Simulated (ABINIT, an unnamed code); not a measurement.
# A GW run on SrGaSiH (P3m1) in ABINIT, with inputs changed, part 2 of 2

What do changed inputs do to GW on SrGaSiH (P3m1)?

ABINIT 10.8.3; LDA and many-body steps on it, plane waves. Known limits of the many-body steps: not at the basis limit; mesh may overstate the screening; no spin-orbit coupling; coarse k mesh.

So far. Step 3 (Base): The gap on the mesh goes from 0.67 eV to 1.30 eV, a correction of +0.63 eV. Step 4 (Broadening of the poles): Against G0W0 in ABINIT (3×3×2 mesh, 68 bands, screening to 114.3 eV, Godby-Needs plasmon pole), the gap moves by +0.000 eV.

**5. More bands than the file holds**

Level of this step: G0W0 on LDA, plane waves, norm-conserving pseudopotentials (ABINIT).

Input file run.abi:

```
acell 3*1.0 Angstrom
rprim 
  4.188100000006 -0.000000000001 0.000000000000
  -2.094050000002 3.627000993595 0.000000000000
  0.000000000000 0.000000000000 5.002500000000
ntypat 4
znucl 38 31 14 1
natom 4
typat 1 2 3 4
xred 
  0.000000000000 0.000000000000 0.000000000000
  0.666666666667 0.333333333333 0.549400000000
  0.333333333333 0.666666666667 0.444400000000
  0.666666666667 0.333333333333 0.903100000000
pp_dirpath "pseudos"
pseudos "Sr.upf, Ga.upf, Si.upf, H.upf"
ecut 45
ngkpt 3 3 2
nshiftk 1
shiftk 0 0 0
kptopt 1
chksymbreak 0
istwfk *1
occopt 1
irdwfk 1
optdriver 4
nband 423
gwcalctyp 0
ecutsigx 45
symsigma 1
nkptgw 3
kptgw 
  0.0000000000 0.0000000000 0.5000000000
  0.3333333333 0.3333333333 0.0000000000
  0.0000000000 0.0000000000 0.0000000000
bdgw 
  16 21
  17 20
  17 21
ecuteps 4.2
irdscr 1
ppmodel 1
indata_prefix "in"
outdata_prefix "out"
tmpdata_prefix "tmp"
```

Launch:

```console
> OMP_NUM_THREADS=1 mpirun -n 4 abinit run.abi > log
```

What it wrote:

```text
.Version 10.8.3 of ABINIT. v10.8.2 released Aug 2026.

 Symmetries : space group P3 m 1 (#156); Bravais hP (primitive hexag.)
================================================================================
 Values of the parameters that define the memory need of the present run
     intxc =       0    ionmov =       0      iscf =       7    lmnmax =       6
     lnmax =       6     mgfft =      60  mpssoang =       3    mqgrid =    3001
     natom =       4  nloc_mem =       1    nspden =       1   nspinor =       1
    nsppol =       1      nsym =       6    n1xccc =    2501    ntypat =       4
    occopt =       1   xclevel =       1
-    mband =         423        mffmem =           1         mkmem =           2
       mpw =        7415          nfft =      138240          nkpt =           6
================================================================================
  Rough estimation (10% accuracy) of disk space for files :
================================================================================

--------------------------------------------------------------------------------
------------- Echo of variables that govern the present computation ------------
--------------------------------------------------------------------------------
 -outvars: echo values of preprocessed input variables --------
            acell      1.8897261259E+00  1.8897261259E+00  1.8897261259E+00 Bohr

             bdgw          16      21      17      20      17      21
      chksymbreak           0
             ecut      4.50000000E+01 Hartree
          ecuteps      4.20000000E+00 Hartree
         ecutsigx      4.50000000E+01 Hartree
          ecutwfn      4.50000000E+01 Hartree
-          fftalg         312
           irdscr           1
           irdwfk           1

[...]
--- Pseudopotential description ------------------------------------------------
- Sr Generated using ONCVPSP code by D. R. Hamann
- 38.00000  10.00000  180309                  znucl, zion, pspdat
12 -1012 2 -1 1812                            pspcod,pspxc,lmax,lloc,mmax
     nproj     2     2     2
  pspatm : epsatm=   12.22067766
         --- l  ekb(1:nproj) -->
[...]
pspatm: atomic psp has been read  and splines computed

- Ga Generated using ONCVPSP code by D. R. Hamann
- 31.00000  21.00000  180309                  znucl, zion, pspdat
12 -1012 2 -1 1858                            pspcod,pspxc,lmax,lloc,mmax
     nproj     2     2     2
  pspatm : epsatm=   21.89818218
         --- l  ekb(1:nproj) -->
[...]
pspatm: atomic psp has been read  and splines computed

- Si Generated using ONCVPSP code by D. R. Hamann
- 14.00000   4.00000  180309                  znucl, zion, pspdat
12 -1012 2 -1 1510                            pspcod,pspxc,lmax,lloc,mmax
     nproj     2     2     2
  pspatm : epsatm=    6.67003958
         --- l  ekb(1:nproj) -->
[...]
2   -2.124804   -0.444604
 pspatm: atomic psp has been read  and splines computed

- H Generated using ONCVPSP code by D. R. Hamann
-  1.00000   1.00000  180309                  znucl, zion, pspdat
12 -1012 1 -1 1180                            pspcod,pspxc,lmax,lloc,mmax
     nproj     2     1     0
  pspatm : epsatm=    0.35439867
         --- l  ekb(1:nproj) -->
             0   -1.665338   -0.519510
             1   -0.275071
 pspatm: atomic psp has been read  and splines computed

   1.48115873E+03                                ecore*ucvol(ha*bohr**3)
--------------------------------------------------------------------------------

--- !ERROR
message: |
    Number of bands stored WFK file is less than required.
    WFK mband: 155, self-energy nband: 423

--- !ERROR
message: |
    Number of bands stored WFK file is less than required.
    WFK mband: 155, self-energy nband: 423

--- from the log ---
Number of bands stored WFK file is less than required.
    WFK mband: 155, self-energy nband: 423
```

The run stopped with an error.

The program's words: Number of bands stored WFK file is less than required. WFK mband: 155, self-energy nband: 423

The fault put into this input: more bands than the file holds.

**6. Side by side**

| run | mesh | bands | screening cutoff (eV) | DFT gap (eV) | gap on the mesh (eV) | direct (eV) | ε∞ used |
| --- | --- | --- | --- | --- | --- | --- | --- |
| base | 3×3×2 | 68 | 114.3 | 0.667 | 1.299 | 1.731 | 41.36 |
| broadening of the poles | 3×3×2 | 68 | 114.3 | 0.667 | 1.299 | 1.731 | 41.36 |

**7. What came out**

| Item | Value |
| --- | --- |
| base | 1.299 eV |
| broadening of the poles | 1.299 eV |
| known limits | not at the basis limit; mesh may overstate the screening; no spin-orbit coupling; coarse k mesh |

In words: Broadening of the poles: no change against base (keys changed: zcut). Bands and cutoff are finite, so the gap is not at the basis limit. The miss can reach some tenths of an eV and take either sign; the mesh is an error of its own. In the G0W0 runs levels were corrected at 3 k points alone, so a gap called «on the mesh» is the least over those, and an edge elsewhere would be missed. A denser mesh or path gives a starting gap of 0.32 eV: the GW mesh misses a band edge, so its gaps are not the fundamental one. The 3×3×2 mesh is coarse for this cell, which bears on the long-range parts of exchange and screening. The RPA ε∞ on this mesh reaches over 25; with a narrow direct gap a coarse mesh can overstate it, and the correction is then too small. The many-body steps are scalar-relativistic: spin-orbit coupling is not in them.

[Paths, hosts, dates, memory and timing lines, banners, echoed tables and standing remarks are left out of the program output.]

[Logs are printed without paths, hosts, clocks, repeated set-up lines and the standing remarks that a program may print on its own settings, such as how far it seeks lower states.]

[Runs of the session that timed out or met a known fault of the program may be left out.]

[Hosts, paths, dates, database ids (printed as entryN), source tags and the programs' standing remarks are cut or masked in the printed files.]

[G0W0 gaps are taken among the corrected bands and points alone; a level outside them can change the order at an edge.]

[Where the unnamed code stands beside ABINIT at settings called matched, ABINIT's density can come from a denser mesh and the files from another edition; pairs whose starting gaps differed by over 0.03 eV were left out, so agreement reads better than it is.]
